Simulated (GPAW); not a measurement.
# Optical response of SnO (Romarchite), part 2 of 2

Aim: the dielectric function of SnO (Romarchite), and the optical constants that follow from it.

GPAW 26.7.0; DFT, PBE, plane-wave PAW (GPAW data sets), scalar-relativistic, RPA, optical limit.

So far. Step 2 (Ground state): The gap, 0.05 eV, is so small that the occupations stay smeared, and the carriers that the smearing makes get a Drude term.

## (4) Dielectric function, RPA

Transitions between filled and empty bands, summed over the zone, give the optical response, so mesh, band count and broadening shape it.

The induced potential is part of this response.

This step: DFT, PBE, plane-wave PAW (GPAW data sets), scalar-relativistic, RPA, optical limit (GPAW 26.7.0).

df.py reads:

```python
from gpaw.response.df import DielectricFunction

df = DielectricFunction('full.gpw', frequencies={'type': 'nonlinear', 'domega0': 0.03, 'omega2': 8},
                        ecut=60,
                        eta=0.1,
                        nbands=54,
                        rate=0.1,
                        txt='df.txt')
for direction in ['x', 'z']:
    df.get_dielectric_function(xc='RPA', direction=direction, filename=f'df_{direction}.csv')
```

The run is started by

```bash
$ OMP_NUM_THREADS=1 python df.py
```

Numbers of over 12 decimals in the logs are rounded to 6 here.

What it wrote:

```text
Using integrator: PointIntegrator
NonLinearFrequencyDescriptor(from 0.000 to 53.918 eV, 475 points)
Nonperiodic BCs:  [False False False]
Using integrator: PointIntegrator
NonLinearFrequencyDescriptor(from 0.000 to 53.918 eV, 475 points)
Nonperiodic BCs:  [False False False]
Using integrator: PointIntegrator

Calculating chi0 body with:
    Ground state adapter containing:
    Number of spins: 1
    Number of kpoints: 448
    Number of irreducible kpoints: 60
    Number of completely occupied states: 19
    Number of partially occupied states: 22

    Linear response parametrization:
    q_c: [0.0, 0.0, 0.0]
    Number of frequency points: 475
    Planewave cutoff: 60.0
    Number of bands: 54
    Number of planewaves: 83
    Broadening (eta): 0.1

Integrating chi0 body.

Symmetries of q_c:
    Direct symmetries (Uq -> q): 8
    Indirect symmetries (TUq -> q): 8
In total 16 allowed symmetries.

60 groups of equivalent kpoints. 86.607143% reduction.

Integral kind: spectral function

Calculating chi0 optical extensions with:
    Ground state adapter containing:
    Number of spins: 1
    Number of kpoints: 448
    Number of irreducible kpoints: 60
    Number of completely occupied states: 19
    Number of partially occupied states: 22

    Linear response parametrization:
    Number of frequency points: 475
    Planewave cutoff: 60.0
    Number of bands: 54
    Number of planewaves: 83
    Broadening (eta): 0.1
Integrating chi0 head and wings.

Symmetries of q_c:
    Direct symmetries (Uq -> q): 8
    Indirect symmetries (TUq -> q): 8
In total 16 allowed symmetries.

60 groups of equivalent kpoints. 86.607143% reduction.

Integral kind: spectral function wings

Calculating drude chi0 with:
    Number of frequency points:475
    Plasma frequency decay rate: 0.1 eV

    Ground state adapter containing:
    Number of spins: 1
    Number of kpoints: 448
    Number of irreducible kpoints: 60
    Number of completely occupied states: 19
    Number of partially occupied states: 22

Symmetries of q_c:
    Direct symmetries (Uq -> q): 8
    Indirect symmetries (TUq -> q): 8
In total 16 allowed symmetries.

60 groups of equivalent kpoints. 86.607143% reduction.

Integral kind: intraband
Plasma frequency:
[[0.29-0.j 0.  +0.j 0.  +0.j]
 [0.  +0.j 0.29-0.j 0.  +0.j]
 [0.  +0.j 0.  +0.j 0.42-0.j]]
```

Elapsed: 21 s, on 1 thread of Arm Neoverse V1, shared host; peak memory 0.39 GiB.

Some rows of df_x.csv (energy; Re and Im without local fields; Re and Im with them):

```text
0.000000, 17.274200, -0.000000, 16.307054, -0.000000
0.555532, 8.657133, 0.162283, 7.653261, 0.148414
1.143969, 9.546389, 0.197029, 8.398127, 0.158037
1.768324, 11.710048, 0.731192, 10.100122, 0.571622
2.431988, 14.818686, 4.835942, 12.335312, 3.507075
3.138794, 5.090121, 15.283561, 6.982573, 12.297020
3.893091, 1.304153, 7.303062, 2.066283, 6.711570
4.699832, 2.309950, 10.139648, 4.186379, 9.399424
5.564682, -0.057563, 5.388903, 0.191943, 5.782851
6.494155, 1.236956, 3.193521, 1.113455, 3.133779
7.495775, 1.014740, 3.435281, 0.771644, 3.104377
8.578281, -0.534771, 3.729102, -0.138047, 3.352726
9.751884, 0.048321, 2.390973, 0.139251, 2.158233
11.028587, -0.686661, 2.640475, -0.185295, 2.533375
12.422601, -0.118107, 1.183304, -0.047868, 1.205809
13.950874, 0.398623, 0.862576, 0.399167, 0.803039
15.633783, 0.419442, 1.928936, 0.686701, 1.740111
17.496047, 0.083450, 0.778687, 0.183087, 0.794761
19.567954, 0.227259, 0.583797, 0.295610, 0.613264
```

The Im ε has structure finer than the step of the table below, so its rows give means over 0.5 eV, whole bins alone (the curve runs from 0.305 to 21.9 eV). Peaks (eV: height): E ∥ x 3.10: 12.4, 3.76: 9.52, 4.38: 9.04, 4.79: 11.1, 6.71: 4.15; E ∥ z 2.90: 6.00, 4.02: 12.1, 4.33: 10.5, 4.89: 14.9, 6.76: 6.40.

Sum at mesh points, not converged in k. Im ε against photon energy; means over each step:

```csv
photon energy (eV),E ∥ x,E ∥ z
1.0,0.139,0.119
1.5,0.301,0.194
2.0,1.62,0.772
2.5,4.44,2.76
3.0,10.4,4.53
3.5,9.05,4.14
4.0,7.11,10.1
4.5,8.41,9.58
5.0,8.47,11.7
5.5,5.54,6.44
6.0,4.15,4.58
6.5,3.32,4.65
7.0,3.37,5.46
7.5,3.12,3.28
8.0,3.35,2.05
8.5,3.46,1.93
9.0,2.99,1.83
9.5,2.41,1.70
10.0,2.40,1.57
10.5,2.32,1.49
11.0,2.30,1.46
11.5,1.80,1.48
12.0,1.17,1.11
12.5,1.20,1.04
13.0,0.885,0.868
13.5,0.788,0.580
14.0,0.793,0.649
14.5,0.960,1.06
15.0,0.925,1.16
15.5,1.47,0.958
16.0,1.50,0.722
16.5,1.08,0.729
17.0,0.857,0.585
17.5,0.762,0.499
18.0,0.721,0.435
18.5,0.762,0.371
19.0,0.723,0.277
19.5,0.624,0.291
20.0,0.588,0.326
20.5,0.536,0.279
21.0,0.532,0.274
21.5,0.496,0.306
```

Values under 1 per cm are given as 1; sum at mesh points, not converged in k. Absorption coefficient against photon energy:

| photon energy (eV) | E ∥ x (1/cm) | E ∥ z (1/cm) |
| --- | --- | --- |
| 0.5 | 1615 | 2953 |
| 1.0 | 2376 | 2163 |
| 1.5 | 6958 | 4965 |
| 2.0 | 48849 | 35791 |
| 2.5 | 1.4e5 | 1.2e5 |
| 3.0 | 4.7e5 | 2.7e5 |
| 3.5 | 5.2e5 | 1.9e5 |
| 4.0 | 5.3e5 | 7.3e5 |
| 4.5 | 7.3e5 | 7.2e5 |
| 5.0 | 1.1e6 | 1.4e6 |
| 5.5 | 9.0e5 | 9.7e5 |
| 6.0 | 1.0e6 | 1.1e6 |
| 6.5 | 7.0e5 | 9.2e5 |
| 7.0 | 9.1e5 | 1.3e6 |
| 7.5 | 8.4e5 | 1.4e6 |
| 8.0 | 9.5e5 | 1.0e6 |
| 8.5 | 1.1e6 | 1.0e6 |
| 9.0 | 1.1e6 | 9.1e5 |
| 9.5 | 1.1e6 | 9.5e5 |
| 10.0 | 1.1e6 | 9.4e5 |
| 10.5 | 1.1e6 | 9.1e5 |
| 11.0 | 1.3e6 | 9.9e5 |
| 11.5 | 1.4e6 | 1.1e6 |
| 12.0 | 1.0e6 | 9.7e5 |
| 12.5 | 1.1e6 | 8.3e5 |
| 13.0 | 8.3e5 | 8.9e5 |
| 13.5 | 7.2e5 | 5.7e5 |
| 14.0 | 7.0e5 | 5.3e5 |
| 14.5 | 8.8e5 | 7.5e5 |
| 15.0 | 7.2e5 | 9.6e5 |
| 15.5 | 1.0e6 | 1.0e6 |
| 16.0 | 1.5e6 | 8.1e5 |
| 16.5 | 1.2e6 | 8.7e5 |
| 17.0 | 1.1e6 | 7.7e5 |
| 17.5 | 1.0e6 | 6.8e5 |
| 18.0 | 8.0e5 | 5.8e5 |
| 18.5 | 9.8e5 | 5.4e5 |
| 19.0 | 9.7e5 | 3.7e5 |
| 19.5 | 8.7e5 | 3.3e5 |
| 20.0 | 8.9e5 | 4.2e5 |
| 20.5 | 7.8e5 | 3.6e5 |
| 21.0 | 8.1e5 | 3.4e5 |
| 21.5 | 7.8e5 | 3.8e5 |

The Im ε, E ∥ x has structure finer than the step of the table below, so its rows give means over 0.5 eV, whole bins alone (the curve runs from 0.305 to 21.9 eV). Peaks (eV: height): without local fields 3.10: 16.0, 4.33: 10.0, 4.75: 10.9, 8.33: 4.43; with local fields 3.10: 12.4, 3.76: 9.52, 4.38: 9.04, 4.79: 11.1, 6.71: 4.15.

Sum at mesh points, not converged in k. Table of Im ε, E ∥ x by photon energy; means over each step:

| photon energy (eV) | without local fields | with local fields |
| --- | --- | --- |
| 1.0 | 0.171 | 0.139 |
| 1.5 | 0.383 | 0.301 |
| 2.0 | 2.08 | 1.62 |
| 2.5 | 6.19 | 4.44 |
| 3.0 | 14.1 | 10.4 |
| 3.5 | 10.7 | 9.05 |
| 4.0 | 8.23 | 7.11 |
| 4.5 | 8.98 | 8.41 |
| 5.0 | 7.46 | 8.47 |
| 5.5 | 5.18 | 5.54 |
| 6.0 | 3.86 | 4.15 |
| 6.5 | 3.31 | 3.32 |
| 7.0 | 3.44 | 3.37 |
| 7.5 | 3.45 | 3.12 |
| 8.0 | 3.91 | 3.35 |
| 8.5 | 3.95 | 3.46 |
| 9.0 | 3.20 | 2.99 |
| 9.5 | 2.52 | 2.41 |
| 10.0 | 2.65 | 2.40 |
| 10.5 | 2.42 | 2.32 |
| 11.0 | 2.34 | 2.30 |
| 11.5 | 1.61 | 1.80 |
| 12.0 | 1.08 | 1.17 |
| 12.5 | 1.15 | 1.20 |
| 13.0 | 0.859 | 0.885 |
| 13.5 | 0.820 | 0.788 |
| 14.0 | 0.864 | 0.793 |
| 14.5 | 1.05 | 0.960 |
| 15.0 | 1.04 | 0.925 |
| 15.5 | 1.67 | 1.47 |
| 16.0 | 1.50 | 1.50 |
| 16.5 | 1.07 | 1.08 |
| 17.0 | 0.834 | 0.857 |
| 17.5 | 0.747 | 0.762 |
| 18.0 | 0.734 | 0.721 |
| 18.5 | 0.736 | 0.762 |
| 19.0 | 0.691 | 0.723 |
| 19.5 | 0.588 | 0.624 |
| 20.0 | 0.550 | 0.588 |
| 20.5 | 0.509 | 0.536 |
| 21.0 | 0.495 | 0.532 |
| 21.5 | 0.450 | 0.496 |

The reflectivity at normal incidence has structure finer than the step of the table below, so its rows give means over 1 eV, whole bins alone (the curve runs from 0.305 to 21.9 eV). Peaks (eV: height): E ∥ x 3.1: 40.0, 3.8: 36.4, 4.9: 43.0, 6.1: 38.5, 9.3: 27.6, 11.7: 35.1, 12.8: 26.8; E ∥ z 2.8: 30.3, 4.0: 39.6, 5.1: 53.0, 5.8: 41.9, 7.4: 49.6, 11.9: 24.2, 15.4: 17.3.

Sum at mesh points, not converged in k. Table of reflectivity at normal incidence by photon energy; means over each step:

| photon energy (eV) | E ∥ x (%) | E ∥ z (%) |
| --- | --- | --- |
| 1 | 23.4 | 20.2 |
| 2 | 28.8 | 24.8 |
| 3 | 36.3 | 27.2 |
| 4 | 32.2 | 35.5 |
| 5 | 37.4 | 42.4 |
| 6 | 31.1 | 34.1 |
| 7 | 22.9 | 38.2 |
| 8 | 22.0 | 36.9 |
| 9 | 25.6 | 25.0 |
| 10 | 21.9 | 20.4 |
| 11 | 25.4 | 17.8 |
| 12 | 26.4 | 19.8 |
| 13 | 19.2 | 16.7 |
| 14 | 8.34 | 5.59 |
| 15 | 6.54 | 11.6 |
| 16 | 15.7 | 11.8 |
| 17 | 14.9 | 10.6 |
| 18 | 10.3 | 7.42 |
| 19 | 10.1 | 4.13 |
| 20 | 8.65 | 2.28 |
| 21 | 7.26 | 1.32 |

The loss function −Im 1/ε at q → 0 has structure finer than the step of the table below, so its rows give means over 0.5 eV, whole bins alone (the curve runs from 0.305 to 21.9 eV). Peaks (eV: height): E ∥ x 13.43: 1.32, 14.59: 0.937, 17.72: 1.37, 18.74: 1.29, 20.19: 1.47; E ∥ z 13.34: 1.72, 15.93: 1.33, 17.17: 1.55, 19.94: 0.828.

Sum at mesh points, not converged in k. Table of loss function −Im 1/ε at q → 0 by energy loss; means over each step:

| energy loss (eV) | E ∥ x | E ∥ z |
| --- | --- | --- |
| 1.0 | 0.00206 | 0.00246 |
| 1.5 | 0.00349 | 0.00326 |
| 2.0 | 0.0129 | 0.0100 |
| 2.5 | 0.0251 | 0.0250 |
| 3.0 | 0.0498 | 0.0552 |
| 3.5 | 0.0866 | 0.0333 |
| 4.0 | 0.111 | 0.0619 |
| 4.5 | 0.0989 | 0.0790 |
| 5.0 | 0.120 | 0.0833 |
| 5.5 | 0.179 | 0.151 |
| 6.0 | 0.236 | 0.211 |
| 6.5 | 0.296 | 0.215 |
| 7.0 | 0.298 | 0.172 |
| 7.5 | 0.306 | 0.209 |
| 8.0 | 0.287 | 0.382 |
| 8.5 | 0.289 | 0.461 |
| 9.0 | 0.334 | 0.539 |
| 9.5 | 0.412 | 0.573 |
| 10.0 | 0.416 | 0.634 |
| 10.5 | 0.429 | 0.669 |
| 11.0 | 0.424 | 0.689 |
| 11.5 | 0.476 | 0.668 |
| 12.0 | 0.767 | 0.890 |
| 12.5 | 0.807 | 0.961 |
| 13.0 | 1.11 | 1.17 |
| 13.5 | 1.18 | 1.43 |
| 14.0 | 0.968 | 0.860 |
| 14.5 | 0.803 | 0.619 |
| 15.0 | 0.694 | 0.790 |
| 15.5 | 0.503 | 1.06 |
| 16.0 | 0.674 | 1.25 |
| 16.5 | 0.924 | 1.24 |
| 17.0 | 1.16 | 1.48 |
| 17.5 | 1.24 | 1.48 |
| 18.0 | 1.14 | 1.39 |
| 18.5 | 1.18 | 1.32 |
| 19.0 | 1.18 | 0.926 |
| 19.5 | 1.34 | 0.631 |
| 20.0 | 1.35 | 0.714 |
| 20.5 | 1.27 | 0.554 |
| 21.0 | 1.29 | 0.460 |
| 21.5 | 1.33 | 0.449 |

At chosen wavelengths:

```
wavelength (nm)   n x    k x  R (%) x   1/α x   n z    k z  R (%) z   1/α z
           1550  2.82  0.021     22.7  5.9 µm  2.59  0.024     19.7  5.2 µm
            633  3.29  0.225     28.7  223 nm  2.96  0.153     24.6  328 nm
            532  3.42  0.387     30.5  109 nm  3.19  0.239     27.6  177 nm
            365  2.61  1.566     32.6   19 nm  3.04  0.522     26.8   56 nm
            308  2.39  1.288     27.3   19 nm  3.20  1.882     39.6   13 nm
            248  1.92  2.215     42.9  8.9 nm  2.40  2.818     50.9  7.0 nm
            193  1.36  1.043     18.3   15 nm  1.64  1.342     25.2   11 nm
```

A polished face would reflect 28 % of daylight and look grey (CIE x = 0.297, y = 0.314 under D65).

## (5) Results

In words: At this level (PBE, RPA) SnO is a semimetal or has a tiny gap, with few carriers whose number hangs on mesh and smearing,. The mesh is too coarse to trust the carriers' weight, the reflectivity or the colour to better than tens of per cent. A polished face would reflect 28 % of daylight and look grey (CIE x = 0.297, y = 0.314 under D65). The carriers' damping of 0.1 eV is typed, not computed; it shapes the response at the lowest energies. Spin-orbit coupling is left out although heavy atoms are present. The gap is so small that the smearing puts carriers across it; at a true gap they would be absent, and excitons are missing too. In this version of GPAW the matrix elements of the optical limit are incomplete, which can lower ε − 1 by up to a tenth where first-row anions or d states rule, and shift it by more in d metals. GPAW's carrier term has the form −ωp²/(ω + i·rate)², which damps like twice the rate and fails at low energy, so the curves leave the lowest energies out. The sum runs over mesh points 0.21 Å⁻¹ apart with no interpolation, so peaks are partly noise of the mesh, and the Drude plasma energy, a sum over the Fermi surface, isn't converged.

[Machine, clock and banner lines and Python warnings are left out of the logs.]

[Logs are printed without paths, hosts, clocks, repeated set-up lines and the standing remarks that a program may print on its own settings, such as how far it seeks lower states.]

[Hosts, paths, dates, database ids (printed as entryN), source tags and the programs' standing remarks are cut or masked in the printed files.]
